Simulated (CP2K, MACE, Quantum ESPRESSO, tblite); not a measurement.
# How stiff is I4/m (COD entry) Ti5Te4, size series (72 atoms)? Programs compared

Aim: pressure against volume for I4/m (COD entry) Ti5Te4, size series (72 atoms), with plane waves as the reference.

Results are calculated, not measured.

### Step 1. The cell

The cell holds 72 atoms (40 Ti and 32 Te), with edges of 10.16, 10.16 and 15.09 Å. Recipe: I4/m (COD entry) Ti5Te4 (cell 10.16, 10.16, 3.772, 90, 90, 90), 1 x 1 x 4 conventional cells; every coordinate displaced by a Gaussian of 0.05 Å. Then the atoms were relaxed with MACE MPA-0 medium in the fixed cell.

### Step 2. The reference input

Quantum ESPRESSO 7.5: Kohn-Sham DFT, PBE, SSSP efficiency 1.3.0 pseudopotentials, plane waves. Its input, pw.in, for the unchanged cell:

```
&control
  calculation = 'scf'
  pseudo_dir = './pseudo'
  outdir = './tmp'
  disk_io = 'none'
  tprnfor = .true.
  tstress = .true.
/
&system
  ibrav = 0
  nat = 72
  ntyp = 2
  ecutwfc = 60
  ecutrho = 480
  nosym = .true.
  occupations = 'smearing'
  smearing = 'fd'
  degauss = 0.003675
/
&electrons
  conv_thr = 3.6e-07
  electron_maxstep = 100
  mixing_beta = 0.2
  mixing_mode = 'local-TF'
  diagonalization = 'david'
/
ATOMIC_SPECIES
Ti 47.867 Ti.upf
Te 127.600 Te.upf
CELL_PARAMETERS angstrom
10.16400 0.00000 0.00000
0.00000 10.16400 0.00000
0.00000 0.00000 15.08800
ATOMIC_POSITIONS crystal
Ti 0.00010 0.99910 0.99908
Ti 0.50113 0.49948 0.12520
Ti 0.31522 0.62022 0.99918
Ti 0.68672 0.37794 0.99869
[... 66 atom lines left out ...]
Te 0.78022 0.55796 0.87390
Te 0.21983 0.44131 0.87380
K_POINTS gamma
```

```console
$ OMP_NUM_THREADS=1 mpirun -np 4 pw.x -in pw.in > output.txt
```

Elapsed: 8.2 min, on 4 MPI ranks of Arm Neoverse V1, shared host; peak memory 5.8 GiB.

It converged with an r.m.s. force component of 0.098 eV/Å and a pressure of 0.51 GPa.

### Step 3. Levels of theory

Every level solves the same cells as single points. CPU time is summed over a level's finished runs, on a host shared with the other runs, so it is rough; the force column is the median over cells of the r.m.s. difference of force components from the reference.

| level | basis or training data | k-points | runs finished | CPU time | peak memory (GiB) | force difference (meV/Å) |
| --- | --- | --- | --- | --- | --- | --- |
| QE, PBE | plane waves, SSSP efficiency, 60/480 Ry | Γ | 3 of 3 | 1.6 h | 5.9 | reference |
| CP2K double zeta, PBE | DZVP-UZH, GTH-PBE potentials, 800 Ry | Γ | 3 of 3 | - | - | 54 |
| MACE MP-0b3 medium | trained on PBE(+U) plane-wave data | - | 3 of 3 | - | - | 97 |
| MACE MPA-0 medium | trained on PBE(+U) plane-wave data | - | 3 of 3 | - | - | 98 |

Runs without a converged result: tblite GFN1-xTB, 3 single points (not converged). A level enters a table below only where it finished every cell that the table needs.

The reference's own r.m.s. force component runs from 93 to 164 meV/Å over these cells. MACE MPA-0 medium relaxed the atoms, so in the cells that it relaxed its own forces are small, and its entry isn't an independent test there.

### Step 4. Pressure against volume

The cell is scaled evenly with fractional positions held. The unchanged volume is 21.649 Å³ an atom. Pressures in GPa:

```tsv
level	-3 %	0	+3 %
QE, PBE	3.57	0.51	-2.10
CP2K double zeta, PBE	4.04	0.84	-1.89
MACE MP-0b3 medium	2.86	0.13	-2.17
MACE MPA-0 medium	3.50	0.30	-2.13
```

Energy less that of the unchanged cell at the same level, in meV an atom:

```tsv
level	-3 %	+3 %
QE, PBE	8.17	3.33
CP2K double zeta, PBE	9.71	2.28
MACE MP-0b3 medium	5.90	4.25
MACE MPA-0 medium	7.38	3.93
```

### Step 5. Moduli

From the three volumes nearest the unchanged one: B from the slope of pressure against ln V and from the curvature of the energy, the pressure that the slope of the energy implies, and the volume change at which the printed pressure crosses zero (a dash if it doesn't within the range).

```tsv
level	B from pressures (GPa)	B from energies (GPa)	printed pressure (GPa)	pressure from energies (GPa)	zero pressure at (%)
QE, PBE	94.5	94.5	0.51	0.60	+0.6
CP2K double zeta, PBE	98.8	98.6	0.84	0.92	+0.9
MACE MP-0b3 medium	83.8	83.5	0.13	0.20	+0.2
MACE MPA-0 medium	93.9	93.0	0.30	0.42	+0.4
```

As a check by hand on the reference: from -3 to +3 % the pressure falls by 5.67 GPa while ln V grows by 0.0600, a ratio of 94.5 GPa.

### Step 6. What came out

The plane-wave reference (PBE) gives a bulk modulus of 94.5 GPa from its pressures, at a volume where its pressure is 0.51 GPa; that pressure crosses zero at +0.6 %. Other programs at PBE: CP2K double zeta, PBE 98.8 GPa (+5 %); its pressure lies +0.32 GPa from the reference's. Learned potentials: MACE MP-0b3 medium 83.8 GPa (-11 %) and MACE MPA-0 medium 93.9 GPa (-1 %); their pressures lie -0.38 to -0.22 GPa from the reference's.

Moduli from the energies run from 84 to 99 GPa, within 10 % of those from pressures.

Caveats: Atoms are held in fractional coordinates, so these moduli are upper bounds to relaxed ones. Three points at finite strain give rough moduli, at the given volume rather than at zero pressure. Pressures at a fixed plane-wave cutoff or in a small atom-centred basis hold some basis error. The reference has no spin polarisation, so moments on Ti can't form in it, and no Hubbard term. The reference samples only Γ, in a cell whose shortest periodic width is 10 Å. Spin–orbit coupling is left out, which matters for the levels of the heavy elements. The reference isn't exact: its cutoffs and mesh weren't converged further here. The learned potentials mimic data converged in k, so the sampling error of the reference's coarse mesh counts against them here, while programs on the same mesh share it. CP2K warns in some runs that its smearing reaches the highest orbitals computed, so too few empty orbitals were added. Where levels are smeared, the DFT runs use Fermi–Dirac occupations at 580 K (0.05 eV), and energies are free energies.

[Logs are printed without paths, hosts, clocks, repeated set-up lines and the standing remarks that a program may print on its own settings, such as how far it seeks lower states.]

[Hosts, paths, dates, database ids (printed as entryN), source tags and the programs' standing remarks are cut or masked in the printed files.]
